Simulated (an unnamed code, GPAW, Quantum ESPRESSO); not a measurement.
**Bands by layer and vacuum level of monolayer Ta2CS2**

How far below the vacuum do the levels of monolayer Ta2CS2 lie, and where along the normal do they sit? Spin–orbit coupling is left out of the bands unless a step names it.

Method: DFT, LDA, plane-wave PAW, default files, scalar-relativistic, in the first sound run; inputs show where later runs differ, in the unnamed code, Quantum ESPRESSO 7.5 and GPAW 26.7.0.

**1. The starting structure**

The structure is trigonal, space group P-3m1 (No. 164). Conventional cell: a = 3.287 Å, b = 3.287 Å, c = 8.824 Å, α = 90.00°, β = 90.00°, γ = 120.00°. Nearest to Ta lie 3 C at 2.24 Å and 3 S at 2.48 Å. Nearest to S lie 3 Ta at 2.48 Å. Nearest to C lie 6 Ta at 2.24 Å. Farther neighbours and most contacts between anions are not listed.

**2. The crystal that the slab is cut from**

The crystal itself, as given and without relaxation, is the reference for what the surface changes.

Input file input.yaml:

```yaml
crystal:
  lattice:
    - [3.2867645185, 0.0, 0.0]
    - [-1.6433822592, 2.8464215693, 0.0]
    - [0.0, 0.0, 8.82369465]
  atoms:
    - { symbol: Ta, position: [0.3333333333, 0.6666666667, 0.13417492] }
    - { symbol: Ta, position: [0.6666666667, 0.3333333333, 0.86582508] }
    - { symbol: S, position: [0.6666666667, 0.3333333333, 0.31588066] }
    - { symbol: S, position: [0.3333333333, 0.6666666667, 0.68411934] }
    - { symbol: C, position: [0.0, 0.0, 0.0] }
kpoints:
  mp_grid: { grid: [12, 12, 6] }
scf:
  occupations: { method: fermi_dirac, width: 0.05 }
  n_extra_bands: 12
hamiltonian:
  xc: lda
  pseudopotentials: { kind: paw }
output:
  forces: true
  stress: true
  efg: { contact_densities: true }
  dos:
    projected: true
    de: 0.05
    e_range: [-30, 12]
    nscf_kmesh: { grid: [18, 18, 6] }
```

Command:

```bash
$ dft run input.yaml --threads 4 --pin off --max-ram 12288MiB --backend cpu --events-out ev --progress --plain --runs-dir out
```

Numbers of over 12 decimals in the logs are rounded to 6 here.

Output:

```text
scf.n_extra_bands = 12 over 21 filled bands (N_el = 42.0): the run solves 33 bands
Ta: output.efg is read without spin–orbit coupling, which moves field gradients at and beside such atoms by some per cent and up to a factor of two; PAW files take it under magnetization.noncollinear and magnetization.spin_orbit
Engine: dft, aarch64-unknown-linux-gnu
Pseudopotentials: kind: paw
Pseudopotential: Ta, paw, valence charge 13, recommended cutoff 420 eV (normal), Ta.paw
Pseudopotential: S, paw, valence charge 6, recommended cutoff 420 eV (normal), S.paw
Pseudopotential: C, paw, valence charge 4, recommended cutoff 420 eV (normal), C.paw
Functional definition: SPW92
  exchange = slater_x
  correlation = pw_c
Crystal: 5 atoms, lattice volume = 82.550 Å³
Basis set: ecut = 420 eV, 1625 PW (Γ)
Bands: 33, of which v1, the nominal top of the filled ones, is band 21 counted from 1 (20 counted from 0)
Symmetry: 12 space group operations
Space group: P-3m1 (ITA 164), of the structure as read, at distance tolerance 4.4e-5 Å
k-points: 100 of 864
Non-local potential: Ta, projectors of the file, l = 0: 3, l = 1: 2, l = 2: 2, l = 3: 1
Non-local potential: S, projectors of the file, l = 0: 2, l = 1: 2, l = 2: 2
Non-local potential: C, projectors of the file, l = 0: 2, l = 1: 2, l = 2: 1
PAW form: soft (Blöchl's): semilocal exchange-correlation on the pseudo side does not see the compensation charge
PAW frozen core: Ta, regenerated for the run's functional, and the local potential with it (the file was generated under x = pbe(κ = 0.804, μ = 0.219515), c = pbe(β = 0.066725))
PAW frozen core: S, regenerated for the run's functional, and the local potential with it (the file was generated under x = pbe(κ = 0.804, μ = 0.219515), c = pbe(β = 0.066725))
PAW frozen core: C, regenerated for the run's functional, and the local potential with it (the file was generated under x = pbe(κ = 0.804, μ = 0.219515), c = pbe(β = 0.066725))
PAW one-centre angular grid: Ta, 590 points (default); XC on 64 Gauss nodes
PAW one-centre angular grid: S, 110 points (default); XC on 64 Gauss nodes
PAW one-centre angular grid: C, 110 points (default); XC on 64 Gauss nodes
Initial density: superposition of atomic densities (neutral atoms: chi_scale 0, normalization atom), corrected by the library's trained network
Initial wavefunctions: pseudopotential atomic-orbital guess
Functional: x = slater, c = lda
SCF iter   1: F=—  HF=-21352.326924 eV  |F-HF|=—  |Δ(HF+E_count)|=         —  Δρ=1.07e-2  dr2=4.50e-1  ethr=1.77e-3  ⟨swp⟩=6.0  Hψ=15648  notcnv=0  defer=87
preconditioner: auto → LDOS  [metal: Δε(μ)=0.019 eV  Ē_g=10.234 eV  σ=0.050 eV  W_gap=0.09  n_scr=24 (ndim 8)  ℏωp=20.8 eV  f_vac=0.031  D(μ)=1.76/eV (n_scr^D=4)  β→1.0]
SCF iter   2: F=—  HF=-21352.278965 eV  |F-HF|=—  |Δ(HF+E_count)|=   4.80e-2  Δρ=5.03e-3  dr2=4.72e-2  ethr=1.07e-3  ⟨swp⟩=2.3  Hψ=4681  notcnv=0  defer=474
SCF iter   3: F=—  HF=-21352.271212 eV  |F-HF|=—  |Δ(HF+E_count)|=   7.75e-3  Δρ=1.30e-3  dr2=3.56e-3  ethr=1.12e-4  ⟨swp⟩=2.0  Hψ=4608  notcnv=0  defer=482
SCF iter   4: F=—  HF=-21352.270529 eV  |F-HF|=—  |Δ(HF+E_count)|=   6.83e-4  Δρ=2.49e-4  dr2=8.60e-5  ethr=8.48e-6  ⟨swp⟩=2.0  Hψ=3969  notcnv=0  defer=482
SCF iter   5: F=—  HF=-21352.270501 eV  |F-HF|=—  |Δ(HF+E_count)|=   2.85e-5  Δρ=4.86e-5  dr2=1.31e-6  ethr=2.05e-7  ⟨swp⟩=2.1  Hψ=4289  notcnv=0  defer=482
SCF iter   6: F=-21352.270501 eV  HF=-21352.270501 eV  |F-HF|=1.18e-8  |Δ(HF+E_count)|=   6.94e-8  Δρ=8.47e-6  dr2=4.25e-8  ethr=2.38e-10  ⟨swp⟩=12.4  Hψ=18199  notcnv=0
SCF 1 converged in 6 iterations: F = -21352.270501 eV  dr2 = 4.25e-8
  greatest PAW one-centre occupation: 1.000 electrons in one spin orbital (limit 2), on the Ta atom at site 1 (counted from 0), in its partial waves of l = 0
NSCF: frozen V_eff on 202 k-points
SCF converged after 6 iterations
Free energy (F): -21352.270501 eV
Harris-Foulkes:  -21352.270501 eV  (|F-HF|=1.18e-8)
Internal energy: -21352.256205 eV  (E = F + TS)
E sigma→0 (E₀):  -21352.263353 eV
Entropy (-TS):   -0.014296 eV (-2.859 meV/atom)
Fermi energy:    12.003623 eV
--- Per-component energies (eV) ---
  E_band       = -340.822653
  E_kinetic    = 1035.812598
  E_local      = -3463.363022  (includes V_loc(G=0)·N_el)
  E_nonlocal   = 126.467154
  E_hartree    = 1429.978076
  E_xc         = -675.491670
  E_vxc        = -644.970713  (∫ρ·V_xc dr)
  E_paw        = -17526.883562  (= ΣΔE_a)
  E_vpaw       = -254.732448  (= ΣTr[D̂ρ^β])
  E_aug_tail   = 0.000354  (compensation charges beyond the density's cutoff)
  E_ewald      = -2279.663165
  E_core_change = 0.887033  (= ΣΔE_core)
  E_smearing   = -0.014296  (= −TS)
  E_closure    = -0.000000  (closes the sum)
  Σ components = -21352.270501   (vs F -21352.270501, Δ=0.00e0)
--- Forces (eV/Å), atoms counted from 1 ---
  atom   1  Ta     0.00000000    -0.00000000    -0.38998963
  atom   2  Ta    -0.00000000     0.00000000     0.38998963
  atom   3  S      0.00000000    -0.00000000    -0.20544236
  atom   4  S     -0.00000000     0.00000000     0.20544236
  atom   5  C     -0.00000000     0.00000000     0.00000000
  max |Σ_I F_I| component: 2.78e-17 eV/Å
--- Stress (GPa, compression-positive) ---
       -8.069898       0.000000      -0.000000
        0.000000      -8.069898       0.000000
        0.000000       0.000000      -5.748459
  P = ⅓ Tr σ = -7.2961 GPa (-72.961 kbar)
--- PAW observables at the nuclei: V_zz in 10²¹ V/m², potentials from the cell's mean, atoms counted from 1 ---
  atom   1  Ta V_zz =    -8.924111   η = 0.0000   by run symmetry: allowed
            electrostatic potential = -14490.913527 V   contact ρ = 8123659.588651 e/Å³
  atom   2  Ta V_zz =    -8.924111   η = 0.0000   by run symmetry: allowed
            electrostatic potential = -14490.913527 V   contact ρ = 8123659.588651 e/Å³
  atom   3  S  V_zz =    -2.254065   η = 0.0000   by run symmetry: allowed
            electrostatic potential = -1640.422437 V   contact ρ = 19606.709976 e/Å³
  atom   4  S  V_zz =    -2.254065   η = 0.0000   by run symmetry: allowed
            electrostatic potential = -1640.422437 V   contact ρ = 19606.709976 e/Å³
  atom   5  C  V_zz =    +0.186526   η = 0.0000   by run symmetry: allowed
            electrostatic potential = -420.991784 V   contact ρ = 852.364832 e/Å³
--- Band table (eV; the first three rows and the last of 100) ---
  k-point 0: bands = [... 17 lower, 10.7535, 11.2249, 11.2249, 11.7662, 11.7662, 11.7905, 13.7500, 13.7500, ... 8 higher]
  k-point 1: bands = [... 17 lower, 10.4326, 11.2271, 11.2271, 11.7518, 11.7518, 11.9493, 13.7499, 13.7499, ... 8 higher]
  k-point 2: bands = [... 17 lower, 9.8092, 11.2319, 11.2319, 11.7227, 11.7227, 12.1454, 13.7501, 13.7501, ... 8 higher]
  k-point 99: bands = [... 17 lower, 8.1799, 8.6684, 8.6684, 12.8420, 12.8420, 13.0702, 14.9164, 14.9468, ... 8 higher]
```

The job ended after 8.9 s (4 threads of Arm Neoverse V2, shared host; peak memory 0.56 GiB).

The column dr2 measures how far the density is from self-consistency, as an energy; F and HF (Harris–Foulkes) agree once it is small.

Numbers from this step:

* free energy: -21352.2705 eV
* energy at zero smearing: -21352.2634 eV
* smearing term TS: 0.01430 eV
* Fermi energy: 12.00 eV
* symmetry operations: 12
* pressure: -7.296 GPa
* zero of energy: Fermi level
* share of occupied states in no projected shell: 0.009 of the occupied states in the window
* DOS at the Fermi level: 1.238 states/eV/cell

The DOS has structure finer than the step of the table below, so its rows give means over 1 eV, whole bins alone (the curve runs from -16.0 to 6.92 eV). Peaks (eV: height): total -4.7: 8.85, 2.6: 5.88, 3.1: 7.75, 3.5: 5.81; S 3p -5.6: 2.35, -5.0: 2.49, -3.9: 1.88, -2.6: 3.26; Ta 5d 2.1: 3.55, 2.6: 4.51, 3.1: 5.41, 3.5: 4.55; C 2p -6.4: 0.777, -5.6: 1.01, -4.7: 2.99, -3.9: 0.801; S 3s -12.5: 3.58, -11.7: 0.955.

* holds the states left over by the projection beside any projected weight of its own. The DOS by E, zero at the Fermi level; means over each step; 7 of 8 lines; values in states/eV/cell:

```
E (eV)    total     S 3p    Ta 5d     C 2p     S 3s     C 2s    Ta 6s
   -15  0.00307   2.3e-5        0        0  0.00140   2.3e-4  0.00141
   -14    0.648   0.0142  0.00929  0.00563    0.373   0.0309    0.209
   -13     2.69   0.0644    0.345   0.0147     1.96   0.0427    0.244
   -12     1.52   0.0145    0.272  0.00523    0.678    0.419    0.101
   -11     1.14  0.00596    0.281  0.00414    0.103    0.644   0.0618
   -10        0        0        0        0        0        0        0
    -9        0        0        0        0        0        0        0
    -8  0.00134   2.6e-4   4.6e-4   3.6e-4   1.7e-5        0   2.2e-4
    -7     1.01    0.172    0.348    0.298   0.0406  0.00752    0.127
    -6     2.09    0.556    0.646    0.578   0.0767   0.0142    0.181
    -5     4.29     1.45     1.48     1.13   0.0420   0.0151   0.0826
    -4     3.65     1.48     1.32    0.663   0.0632   0.0190   0.0211
    -3     3.90     2.34     1.10    0.215    0.104   0.0297   0.0397
    -2     2.98     1.80    0.784    0.220   0.0615   0.0274   0.0267
    -1     1.55    0.638    0.705    0.149   0.0103  0.00590  0.00896
     0     1.26    0.402    0.707    0.109  0.00359  0.00275  0.00672
     1     1.29    0.257    0.910   0.0772  0.00443  0.00378  0.00965
     2     3.47    0.315     2.62    0.320   0.0319  0.00628   0.0570
     3     4.80    0.829     3.45    0.249   0.0454  0.00377   0.0832
     4     2.00    0.303     1.37    0.127   0.0304   0.0101   0.0531
     5     2.29    0.208    0.869    0.211   0.0455    0.195    0.239
     6     3.21    0.322     1.08    0.385   0.0765    0.225    0.287
```

This run's widths, added to any smearing of the DOS itself: Gaussian 0.35 eV, Lorentzian 0.2 eV plus 0.03 an eV of depth. Intensity against binding energy, zero at the Fermi level; values in % of the maximum within 13 eV:

```csv
binding energy (eV),21.2 eV,60 eV,1486.7 eV,5950 eV
-1,1.27,1.33,1.59,1.56
0,12.2,11.6,14.7,14.8
1,30.0,29.3,36.2,35.7
2,41.6,45.8,51.7,46.2
3,55.7,61.1,70.6,63.9
4,65.7,67.2,73.9,71.6
5,66.5,67.9,69.5,68.3
6,31.0,32.2,32.8,35.2
7,18.7,19.2,20.4,22.9
8,2.73,3.27,3.71,4.04
9,1.14,2.08,2.62,2.84
10,0.849,3.22,4.15,4.49
11,3.12,22.1,24.2,24.9
12,-,22.0,36.6,41.5
13,-,27.4,64.6,77.3
14,-,7.79,18.6,23.9
15,-,1.86,4.00,4.98
```

The spectra weight each projected shell by its atomic cross section (Dirac–Hartree–Slater) and angular factor, for unpolarised light with the analyser at 54.7° from the beam. Broadening, on top of any smearing of the DOS itself: a Gaussian of 0.35 eV and a Lorentzian of 0.2 eV plus 0.03 times the binding energy (full widths), Fermi edge at 20 K. The files freeze Ta 4f, so the spectra stop above those lines. Curves are cut 10 eV under the photon energy, above any shell that the free atom's threshold puts out of reach, or at the lower edge of the window: 11.2 eV at 21.2 eV, 16 eV at 60 eV, 16 eV at 1486.7 eV and 16 eV at 5950 eV. Dipole terms alone, which is rough above 3 keV; no background, satellites or final-state effects.

How the area divides among the shells (%):

```
shell  21.2 eV  60 eV  1486.7 eV  5950 eV
Ta 6s      0.0    0.2        1.6      4.7
Ta 5d     65.2   46.0       59.3     63.5
 S 3s      0.0    9.5       22.0     25.1
 S 3p     17.4   22.2       14.2      4.6
 C 2s      0.3    6.7        2.5      1.3
 C 2p     16.9   15.3        0.2      0.0
```

At this lattice the functional leaves a pressure of -7.3 GPa, which narrows the bands against the functional's own equilibrium. At the Fermi level the DOS is 1.24 states/eV a cell, and on the broadened curves Ta 5d holds 53 % of the total there.

(Part 1 of 8 ends here.)

[Logs are printed without paths, hosts, clocks, repeated set-up lines and the standing remarks that a program may print on its own settings, such as how far it seeks lower states.]

[Hosts, paths, dates, database ids (printed as entryN), source tags and the programs' standing remarks are cut or masked in the printed files.]

[Maps of the electrostatic potential energy from the unnamed code leave out the sawtooth potential of an applied field or a dipole correction, so their vacuum need not be flat; work functions include it.]
